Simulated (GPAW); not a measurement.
# Cost against accuracy in the optics of MoSe2

Aim: to see which settings the spectrum of MoSe2 depends on, and what each costs. The cell comes from an older database entry, whose edges can differ from later determinations, mostly by under a per cent.

Main program and level: GPAW 26.7.0; DFT, PBE, plane-wave PAW (GPAW data sets), scalar-relativistic, RPA, optical limit.

The database entry behind the starting cell has ideal inner coordinates that were not refined, so it need not match the best structure at ambient conditions.

**1. The structure**

It takes space group P6_3/mmc (No. 194, hexagonal). The conventional cell has a = 3.288 Å, b = 3.288 Å, c = 12.900 Å, α = 90.00°, β = 90.00°, γ = 120.00°. Nearest to Mo lie 6 Se at 2.49 Å. Se has 3 Mo at 2.49 Å nearest. Farther neighbours and most contacts between anions are not listed.

Structure file:

```cif
data_structure
_symmetry_space_group_name_H-M 'P 1'
_symmetry_Int_Tables_number 1
_cell_length_a 3.2880
_cell_length_b 3.2880
_cell_length_c 12.9000
_cell_angle_alpha 90.000
_cell_angle_beta 90.000
_cell_angle_gamma 120.000
_cell_volume 120.78
loop_
_atom_site_label
_atom_site_type_symbol
_atom_site_fract_x
_atom_site_fract_y
_atom_site_fract_z
_atom_site_occupancy
Mo1 Mo 0.66667 0.33333 0.75000 1
Mo2 Mo 0.33333 0.66667 0.25000 1
Se3 Se 0.66667 0.33333 0.37500 1
Se4 Se 0.33333 0.66667 0.87500 1
Se5 Se 0.66667 0.33333 0.12500 1
Se6 Se 0.33333 0.66667 0.62500 1
```

**2. Dielectric function, RPA**

Local fields let the induced charge screen the field inside the cell, which as a rule lowers ε, most along directions where the density is uneven.

df.py

```python
from gpaw.response.df import DielectricFunction

df = DielectricFunction('full.gpw', frequencies={'type': 'nonlinear', 'domega0': 0.03, 'omega2': 8},
                        ecut=70,
                        eta=0.12,
                        nbands=90,
                        txt='df.txt')
for direction in ['x', 'z']:
    df.get_dielectric_function(xc='RPA', direction=direction, filename=f'df_{direction}.csv')
```

Launch:

```
> OMP_NUM_THREADS=1 python df.py
```

Numbers of over 12 decimals in the logs are rounded to 6 here.

What it wrote:

```text
Using integrator: PointIntegrator
NonLinearFrequencyDescriptor(from 0.000 to 92.916 eV, 534 points)
Nonperiodic BCs:  [False False False]
Using integrator: PointIntegrator
NonLinearFrequencyDescriptor(from 0.000 to 92.916 eV, 534 points)
Nonperiodic BCs:  [False False False]

Calculating chi0 body with:
    Ground state adapter containing:
    Number of spins: 1
    Number of kpoints: 432
    Number of irreducible kpoints: 50
    Number of completely occupied states: 26
    Number of partially occupied states: 26

    Linear response parametrization:
    q_c: [0.0, 0.0, 0.0]
[...]
Calculating chi0 optical extensions with:
    Ground state adapter containing:
    Number of spins: 1
    Number of kpoints: 432
    Number of irreducible kpoints: 50
    Number of completely occupied states: 26
    Number of partially occupied states: 26

    Linear response parametrization:
    Number of frequency points: 534
    Planewave cutoff: 70.0
    Number of bands: 90
    Number of planewaves: 149
    Broadening (eta): 0.12
Integrating chi0 head and wings.

Symmetries of q_c:
    Direct symmetries (Uq -> q): 12
    Indirect symmetries (TUq -> q): 0
In total 12 allowed symmetries.

50 groups of equivalent kpoints. 88.425926% reduction.

Integral kind: spectral function wings
```

Wall time 2.7 min (1 thread of Arm Neoverse N1, shared host); peak memory 0.82 GiB.

This step gave:

| Property | Result |
| --- | --- |
| electronic dielectric constant ε∞, mean over x, y and z (by symmetry where fewer were run) | 12.08 |
| main peak of Im epsilon, first axis | 2.800 eV |

The Im ε has structure finer than the step of the table below, so its rows give means over 0.5 eV, whole bins alone (the curve runs from 0 to 14.0 eV). Peaks (eV: height): E ∥ x 2.82: 22.8; E ∥ z 2.47: 7.00, 7.38: 5.66, 9.48: 7.55.

Values under the direct gap are tails of Lorentzian lines. Table of Im ε by photon energy; means over each step:

```tsv
photon energy (eV)	E ∥ x	E ∥ z
0.5	0.213	0.0444
1.0	0.731	0.112
1.5	3.33	0.288
2.0	8.01	1.82
2.5	17.9	5.65
3.0	20.8	4.36
3.5	16.0	3.51
4.0	14.2	3.26
4.5	12.2	2.54
5.0	9.69	2.72
5.5	7.84	2.67
6.0	7.11	3.08
6.5	5.61	3.16
7.0	3.94	4.11
7.5	3.19	5.27
8.0	2.26	3.91
8.5	2.54	4.54
9.0	3.07	6.59
9.5	4.00	7.09
10.0	4.28	5.91
10.5	3.97	5.61
11.0	3.86	5.28
11.5	2.85	4.55
12.0	2.46	3.52
12.5	2.07	2.81
13.0	2.18	2.12
13.5	1.59	1.71
```

**3. Scissors of 0.25 eV**

A scissors shift moves all empty bands up rigidly, as a cheap stand-in for the quasiparticle correction.

df.py, as its differences from that of step 2:

```diff
@@ -6,2 +6,3 @@
                         nbands=90,
+                        eshift=0.25,
                         txt='df.txt')
```

Launch:

```
> OMP_NUM_THREADS=1 python df.py
```

What it wrote:

```text
Using integrator: PointIntegrator
NonLinearFrequencyDescriptor(from 0.000 to 92.916 eV, 534 points)
Nonperiodic BCs:  [False False False]
Using integrator: PointIntegrator
NonLinearFrequencyDescriptor(from 0.000 to 92.916 eV, 534 points)
Nonperiodic BCs:  [False False False]

Calculating chi0 body with:
    Ground state adapter containing:
    Number of spins: 1
    Number of kpoints: 432
    Number of irreducible kpoints: 50
    Number of completely occupied states: 26
    Number of partially occupied states: 26

    Linear response parametrization:
    q_c: [0.0, 0.0, 0.0]
[...]
Calculating chi0 optical extensions with:
    Ground state adapter containing:
    Number of spins: 1
    Number of kpoints: 432
    Number of irreducible kpoints: 50
    Number of completely occupied states: 26
    Number of partially occupied states: 26

    Linear response parametrization:
    Number of frequency points: 534
    Planewave cutoff: 70.0
    Number of bands: 90
    Number of planewaves: 149
    Broadening (eta): 0.12
Integrating chi0 head and wings.

Symmetries of q_c:
    Direct symmetries (Uq -> q): 12
    Indirect symmetries (TUq -> q): 0
In total 12 allowed symmetries.

50 groups of equivalent kpoints. 88.425926% reduction.

Integral kind: spectral function wings
```

The job ended after 2.7 min (1 thread; peak memory 0.82 GiB).

Read-outs, printed or worked out from the files:

```
electronic dielectric constant ε∞, mean over x, y and z (by symmetry where fewer were run) : 11.37
main peak of Im epsilon, first axis                                                        : 3.050 eV
```

The runs together, line E ∥ x. Table of Im ε, E ∥ x by photon energy; read off at these points:

```tsv
photon energy (eV)	base run	scissors of 0.25 eV
0.000	0	0
0.250	0.0952	0.0708
0.500	0.206	0.150
0.750	0.360	0.250
1.000	0.639	0.396
1.250	1.55	0.668
1.500	3.48	1.58
1.750	5.52	3.50
2.000	7.25	5.55
2.250	11.4	7.27
2.500	18.4	11.4
2.750	22.6	18.4
2.819	22.8	19.3
3.000	20.5	22.6
3.058	19.8	22.9
3.250	18.7	20.6
3.500	15.5	18.8
3.750	15.9	15.5
4.000	13.2	15.9
4.250	13.5	13.2
4.500	12.8	13.5
4.750	10.2	12.8
5.000	9.95	10.2
5.250	8.79	9.96
5.500	7.67	8.80
5.750	7.14	7.68
6.000	7.06	7.14
6.250	7.06	7.06
6.500	5.45	7.09
6.750	4.78	5.46
7.000	3.67	4.79
7.250	3.83	3.68
7.500	3.15	3.84
7.750	2.51	3.16
8.000	2.17	2.51
8.250	2.19	2.17
8.500	2.60	2.19
8.750	2.82	2.60
9.000	3.01	2.82
9.250	3.54	3.01
9.500	3.99	3.54
9.750	4.25	3.97
10.000	4.48	4.27
10.096	4.57	4.10
10.250	3.91	4.48
10.500	3.92	3.90
10.750	4.24	3.93
11.000	4.04	4.25
11.250	2.93	4.08
11.500	2.95	2.95
11.750	2.68	2.96
12.000	2.48	2.68
12.250	2.10	2.48
12.500	1.95	2.10
12.750	2.43	1.95
13.000	2.21	2.43
13.250	1.81	2.21
13.500	1.53	1.81
13.750	1.53	1.54
```

ε∞ goes from 12.1 to 11.4 and the main peak goes from 2.80 to 3.05 eV, at about the same cost.

**4. Scissors of 0.5 eV**

df.py, as its differences from that of step 3:

```diff
@@ -6,3 +6,3 @@
                         nbands=90,
-                        eshift=0.25,
+                        eshift=0.5,
                         txt='df.txt')
```

Launch:

```
> OMP_NUM_THREADS=1 python df.py
```

What it wrote:

```text
Using integrator: PointIntegrator
NonLinearFrequencyDescriptor(from 0.000 to 92.916 eV, 534 points)
Nonperiodic BCs:  [False False False]
Using integrator: PointIntegrator
NonLinearFrequencyDescriptor(from 0.000 to 92.916 eV, 534 points)
Nonperiodic BCs:  [False False False]

Calculating chi0 body with:
    Ground state adapter containing:
    Number of spins: 1
    Number of kpoints: 432
    Number of irreducible kpoints: 50
    Number of completely occupied states: 26
    Number of partially occupied states: 26

    Linear response parametrization:
    q_c: [0.0, 0.0, 0.0]
[...]
Calculating chi0 optical extensions with:
    Ground state adapter containing:
    Number of spins: 1
    Number of kpoints: 432
    Number of irreducible kpoints: 50
    Number of completely occupied states: 26
    Number of partially occupied states: 26

    Linear response parametrization:
    Number of frequency points: 534
    Planewave cutoff: 70.0
    Number of bands: 90
    Number of planewaves: 149
    Broadening (eta): 0.12
Integrating chi0 head and wings.

Symmetries of q_c:
    Direct symmetries (Uq -> q): 12
    Indirect symmetries (TUq -> q): 0
In total 12 allowed symmetries.

50 groups of equivalent kpoints. 88.425926% reduction.

Integral kind: spectral function wings
```

Elapsed: 2.6 min, on 1 thread; peak memory 0.82 GiB.

Read-outs, printed or worked out from the files:

| Item | Value |
| --- | --- |
| electronic dielectric constant ε∞, mean over x, y and z (by symmetry where fewer were run) | 10.76 |
| main peak of Im epsilon, first axis | 3.300 eV |

The runs together, line E ∥ x. Im ε, E ∥ x against photon energy; read off at these points:

```tsv
photon energy (eV)	base run	scissors of 0.5 eV
0.00	0	0
0.50	0.206	0.114
1.00	0.639	0.279
1.50	3.48	0.690
2.00	7.25	3.52
2.50	18.4	7.30
2.82	22.8	13.8
3.00	20.5	18.5
3.30	17.7	22.9
3.50	15.5	20.6
4.00	13.2	15.6
4.50	12.8	13.3
5.00	9.95	12.8
5.50	7.67	9.97
6.00	7.06	7.69
6.50	5.45	7.07
7.00	3.67	5.47
7.50	3.15	3.68
8.00	2.17	3.16
8.50	2.60	2.18
9.00	3.01	2.60
9.50	3.99	3.01
10.00	4.48	3.99
10.10	4.56	4.28
10.50	3.92	4.49
11.00	4.04	3.93
11.50	2.95	4.05
12.00	2.48	2.96
12.50	1.95	2.47
13.00	2.21	1.95
13.50	1.53	2.21
```

ε∞ goes from 12.1 to 10.8 and the main peak goes from 2.80 to 3.30 eV, at about the same cost.

**5. Scissors of 0.75 eV**

df.py, as its differences from that of step 4:

```diff
@@ -6,3 +6,3 @@
                         nbands=90,
-                        eshift=0.5,
+                        eshift=0.75,
                         txt='df.txt')
```

Launch:

```
> OMP_NUM_THREADS=1 python df.py
```

What it wrote:

```text
Using integrator: PointIntegrator
NonLinearFrequencyDescriptor(from 0.000 to 92.916 eV, 534 points)
Nonperiodic BCs:  [False False False]
Using integrator: PointIntegrator
NonLinearFrequencyDescriptor(from 0.000 to 92.916 eV, 534 points)
Nonperiodic BCs:  [False False False]

Calculating chi0 body with:
    Ground state adapter containing:
    Number of spins: 1
    Number of kpoints: 432
    Number of irreducible kpoints: 50
    Number of completely occupied states: 26
    Number of partially occupied states: 26

    Linear response parametrization:
    q_c: [0.0, 0.0, 0.0]
[...]
Calculating chi0 optical extensions with:
    Ground state adapter containing:
    Number of spins: 1
    Number of kpoints: 432
    Number of irreducible kpoints: 50
    Number of completely occupied states: 26
    Number of partially occupied states: 26

    Linear response parametrization:
    Number of frequency points: 534
    Planewave cutoff: 70.0
    Number of bands: 90
    Number of planewaves: 149
    Broadening (eta): 0.12
Integrating chi0 head and wings.

Symmetries of q_c:
    Direct symmetries (Uq -> q): 12
    Indirect symmetries (TUq -> q): 0
In total 12 allowed symmetries.

50 groups of equivalent kpoints. 88.425926% reduction.

Integral kind: spectral function wings
```

It took 2.7 min on 1 thread; peak memory 0.82 GiB.

This step gave:

* electronic dielectric constant ε∞, mean over x, y and z (by symmetry where fewer were run): 10.23
* main peak of Im epsilon, first axis: 3.549 eV

The runs together, line E ∥ x. Im ε, E ∥ x against photon energy; read off at these points:

```tsv
photon energy (eV)	base run	scissors of 0.75 eV
0.00	0	0
0.50	0.206	0.0896
1.00	0.639	0.209
1.50	3.48	0.439
2.00	7.25	1.62
2.50	18.4	5.59
2.82	22.8	7.87
3.00	20.5	11.5
3.50	15.5	22.7
4.00	13.2	18.9
4.50	12.8	16.0
5.00	9.95	13.6
5.50	7.67	10.2
6.00	7.06	8.82
6.50	5.45	7.16
7.00	3.67	7.09
7.50	3.15	4.81
8.00	2.17	3.85
8.50	2.60	2.52
9.00	3.01	2.20
9.50	3.99	2.82
10.00	4.48	3.54
10.10	4.56	3.70
10.50	3.92	4.27
11.00	4.04	3.92
11.50	2.95	4.25
12.00	2.48	2.97
12.50	1.95	2.68
13.00	2.21	2.11
13.50	1.53	2.42
```

ε∞ goes from 12.1 to 10.2 and the main peak goes from 2.80 to 3.55 eV, at about the same cost.

**6. Scissors of 1 eV**

The gap is opened by hand; the transitions move up and the static response falls.

df.py, as its differences from that of step 5:

```diff
@@ -6,3 +6,3 @@
                         nbands=90,
-                        eshift=0.75,
+                        eshift=1,
                         txt='df.txt')
```

Launch:

```
> OMP_NUM_THREADS=1 python df.py
```

What it wrote:

```text
Using integrator: PointIntegrator
NonLinearFrequencyDescriptor(from 0.000 to 92.916 eV, 534 points)
Nonperiodic BCs:  [False False False]
Using integrator: PointIntegrator
NonLinearFrequencyDescriptor(from 0.000 to 92.916 eV, 534 points)
Nonperiodic BCs:  [False False False]

Calculating chi0 body with:
    Ground state adapter containing:
    Number of spins: 1
    Number of kpoints: 432
    Number of irreducible kpoints: 50
    Number of completely occupied states: 26
    Number of partially occupied states: 26

    Linear response parametrization:
    q_c: [0.0, 0.0, 0.0]
[...]
Calculating chi0 optical extensions with:
    Ground state adapter containing:
    Number of spins: 1
    Number of kpoints: 432
    Number of irreducible kpoints: 50
    Number of completely occupied states: 26
    Number of partially occupied states: 26

    Linear response parametrization:
    Number of frequency points: 534
    Planewave cutoff: 70.0
    Number of bands: 90
    Number of planewaves: 149
    Broadening (eta): 0.12
Integrating chi0 head and wings.

Symmetries of q_c:
    Direct symmetries (Uq -> q): 12
    Indirect symmetries (TUq -> q): 0
In total 12 allowed symmetries.

50 groups of equivalent kpoints. 88.425926% reduction.

Integral kind: spectral function wings
```

Wall time 2.6 min (1 thread); peak memory 0.82 GiB.

Read-outs, printed or worked out from the files:

- electronic dielectric constant ε∞, mean over x, y and z (by symmetry where fewer were run): 9.758
- main peak of Im epsilon, first axis: 3.801 eV

The runs together, line E ∥ x. The Im ε, E ∥ x by photon energy; read off at these points:

```tsv
photon energy (eV)	base run	scissors of 1 eV
0.000	0	0
0.250	0.0952	0.0350
0.500	0.206	0.0721
0.750	0.360	0.114
1.000	0.639	0.164
1.250	1.55	0.227
1.500	3.48	0.315
1.750	5.52	0.452
2.000	7.25	0.719
2.250	11.4	1.63
2.500	18.4	3.55
2.750	22.6	5.61
2.819	22.8	7.06
3.000	20.5	7.36
3.250	18.7	11.5
3.500	15.5	18.5
3.750	15.9	22.8
3.807	16.0	23.0
4.000	13.2	20.7
4.250	13.5	18.9
4.500	12.8	15.6
4.750	10.2	16.0
5.000	9.95	13.3
5.250	8.79	13.6
5.500	7.67	12.8
5.750	7.14	10.3
6.000	7.06	9.98
6.250	7.06	8.82
6.500	5.45	7.69
6.750	4.78	7.16
7.000	3.67	7.08
7.250	3.83	7.10
7.500	3.15	5.48
7.750	2.51	4.80
8.000	2.17	3.70
8.250	2.19	3.85
8.500	2.60	3.17
8.750	2.82	2.53
9.000	3.01	2.19
9.250	3.54	2.21
9.500	3.99	2.61
9.750	4.25	2.83
10.000	4.48	3.02
10.096	4.57	3.13
10.250	3.91	3.54
10.500	3.92	4.00
10.750	4.24	4.27
11.000	4.04	4.48
11.250	2.93	3.90
11.500	2.95	3.94
11.750	2.68	4.26
12.000	2.48	4.05
12.250	2.10	2.96
12.500	1.95	2.97
12.750	2.43	2.68
13.000	2.21	2.48
13.250	1.81	2.11
13.500	1.53	1.96
13.750	1.53	2.42
```

ε∞ goes from 12.1 to 9.76 and the main peak goes from 2.80 to 3.80 eV, at about the same cost.

**7. Scissors of 1.5 eV**

df.py, as its differences from that of step 6:

```diff
@@ -6,3 +6,3 @@
                         nbands=90,
-                        eshift=1,
+                        eshift=1.5,
                         txt='df.txt')
```

Launch:

```
> OMP_NUM_THREADS=1 python df.py
```

What it wrote:

```text
Using integrator: PointIntegrator
NonLinearFrequencyDescriptor(from 0.000 to 92.916 eV, 534 points)
Nonperiodic BCs:  [False False False]
Using integrator: PointIntegrator
NonLinearFrequencyDescriptor(from 0.000 to 92.916 eV, 534 points)
Nonperiodic BCs:  [False False False]

Calculating chi0 body with:
    Ground state adapter containing:
    Number of spins: 1
    Number of kpoints: 432
    Number of irreducible kpoints: 50
    Number of completely occupied states: 26
    Number of partially occupied states: 26

    Linear response parametrization:
    q_c: [0.0, 0.0, 0.0]
[...]
Calculating chi0 optical extensions with:
    Ground state adapter containing:
    Number of spins: 1
    Number of kpoints: 432
    Number of irreducible kpoints: 50
    Number of completely occupied states: 26
    Number of partially occupied states: 26

    Linear response parametrization:
    Number of frequency points: 534
    Planewave cutoff: 70.0
    Number of bands: 90
    Number of planewaves: 149
    Broadening (eta): 0.12
Integrating chi0 head and wings.

Symmetries of q_c:
    Direct symmetries (Uq -> q): 12
    Indirect symmetries (TUq -> q): 0
In total 12 allowed symmetries.

50 groups of equivalent kpoints. 88.425926% reduction.

Integral kind: spectral function wings
```

Wall time 2.7 min (1 thread); peak memory 0.82 GiB.

This step gave:

- electronic dielectric constant ε∞, mean over x, y and z (by symmetry where fewer were run): 8.970
- main peak of Im epsilon, first axis: 4.298 eV

The runs together, line E ∥ x. Im ε, E ∥ x against photon energy; read off at these points:

```tsv
photon energy (eV)	base run	scissors of 1.5 eV
0.00	0	0
0.50	0.206	0.0493
1.00	0.639	0.108
1.50	3.48	0.190
2.00	7.25	0.336
2.50	18.4	0.736
2.82	22.8	2.32
3.00	20.5	3.56
3.50	15.5	7.38
4.00	13.2	18.6
4.29	13.3	23.1
4.50	12.8	20.8
5.00	9.95	15.7
5.50	7.67	13.3
6.00	7.06	12.9
6.50	5.45	10.0
7.00	3.67	7.71
7.50	3.15	7.09
8.00	2.17	5.50
8.50	2.60	3.70
9.00	3.01	3.18
9.50	3.99	2.18
10.00	4.48	2.61
10.10	4.56	2.80
10.50	3.92	3.02
11.00	4.04	4.00
11.50	2.95	4.48
12.00	2.48	3.93
12.50	1.95	4.08
13.00	2.21	2.97
13.50	1.53	2.49
```

ε∞ goes from 12.1 to 8.97 and the main peak goes from 2.80 to 4.30 eV, at about the same cost.

**8. The ladder**

Times are for 1 thread of Arm Neoverse N1, shared host. The series side by side:

```tsv
no.	run	electronic dielectric constant ε∞, mean over x, y and z (by symmetry where fewer were run)	main peak of Im epsilon, first axis (eV)	time	memory (GiB)
1	dielectric function, RPA	12.08	2.800	2.7 min	0.82
2	scissors of 0.25 eV	11.37	3.050	2.7 min	0.82
3	scissors of 0.5 eV	10.76	3.300	2.6 min	0.82
4	scissors of 0.75 eV	10.23	3.549	2.7 min	0.82
5	scissors of 1 eV	9.758	3.801	2.6 min	0.82
6	scissors of 1.5 eV	8.970	4.298	2.7 min	0.82
```

**9. Summary of results**

| Quantity | Value |
| --- | --- |
| electronic dielectric constant ε∞, mean over x, y and z (by symmetry where fewer were run) (RPA) | 12.1 |
| main peak of Im epsilon, first axis | 2.80 eV |

In words: ε∞ moves most in “scissors of 1.5 eV” (-26 %), “scissors of 1 eV” (-19 %) and “scissors of 0.75 eV” (-15 %). Local fields change the static value along x from 15.75 to 14.82 (-6 %). Across the runs of step 8 the electronic dielectric constant ε∞, mean over x, y and z (by symmetry where fewer were run) runs from 8.97 (scissors of 1.5 eV) to 12.1 (dielectric function, RPA). Excitons and phonon-assisted transitions are missing; PBE gaps are as a rule too small, which pulls the onset down and ε∞ up. The sum runs over mesh points, so small or evenly spaced maxima can still be ripples of the mesh. In this version of GPAW the matrix elements of the optical limit are incomplete, which can lower ε − 1 by up to a tenth where first-row anions or d states rule, and shift it by more in d metals.

[Machine, clock and banner lines and Python warnings are left out of the logs.]

[Logs are printed without paths, hosts, clocks, repeated set-up lines and the standing remarks that a program may print on its own settings, such as how far it seeks lower states.]

[Hosts, paths, dates, database ids (printed as entryN), source tags and the programs' standing remarks are cut or masked in the printed files.]
